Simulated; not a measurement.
# Direct or indirect: SnS2 (P-3m1)

```
Sn S
1.0
     3.63900    0.00000    0.00000
    -1.81950    3.15147    0.00000
     0.00000    0.00000    5.86800
Sn S
1 2
Direct
  0.00000 0.00000 0.00000
  0.66667 0.33333 0.75000
  0.33333 0.66667 0.25000
```

Method: PBE, independent particles, without spin-orbit coupling, line width 0.1 eV (Gaussian). The band structure gives a fundamental gap of 1.42 eV. The spectrum of vertical transitions near the edge:

```tsv
E (eV)	Im ε, E ∥ xy	Im ε, E ∥ z
0.96	0.00	0.00
1.08	0.00	0.00
1.20	0.00	0.00
1.32	0.00	0.00
1.44	0.00	0.00
1.56	0.00	0.00
1.68	0.00	0.00
1.80	0.02	0.01
1.92	0.35	0.37
2.04	0.90	2.01
2.16	1.23	4.62
2.28	1.60	6.22
2.40	2.04	6.80
2.52	2.59	7.02
2.64	3.30	6.85
2.76	3.89	6.49
2.88	4.69	6.48
3.00	5.30	6.08
3.12	5.04	4.90
3.24	4.64	4.15
```

Question: Is the gap direct or indirect, and about where do vertical transitions set in?

Answer: Indirect, by the band path, whose least direct gap is 1.95 eV. The curves fit this: they stay near zero above 1.42 eV and rise only from about 1.9 eV, though a forbidden direct transition would look alike. Lines are broadened by 0.1 eV, which spreads the edge, and phonons, which would give weak absorption from the fundamental gap up, are left out.

Wall times of the underlying runs (PBE, SnS2, 3 atoms, k-mesh 7×7×4, cutoff 420 eV), all on 4 threads of Intel Xeon Platinum 8488C (Sapphire Rapids), shared host:

| run | dense mesh | wall time |
| --- | --- | --- |
| SCF and bands | – | 0.83 s |
| SCF and optical response | 12×12×6 | 19 s |

[Logs are printed without paths, hosts, clocks, repeated set-up lines and the standing remarks that a program may print on its own settings, such as how far it seeks lower states.]
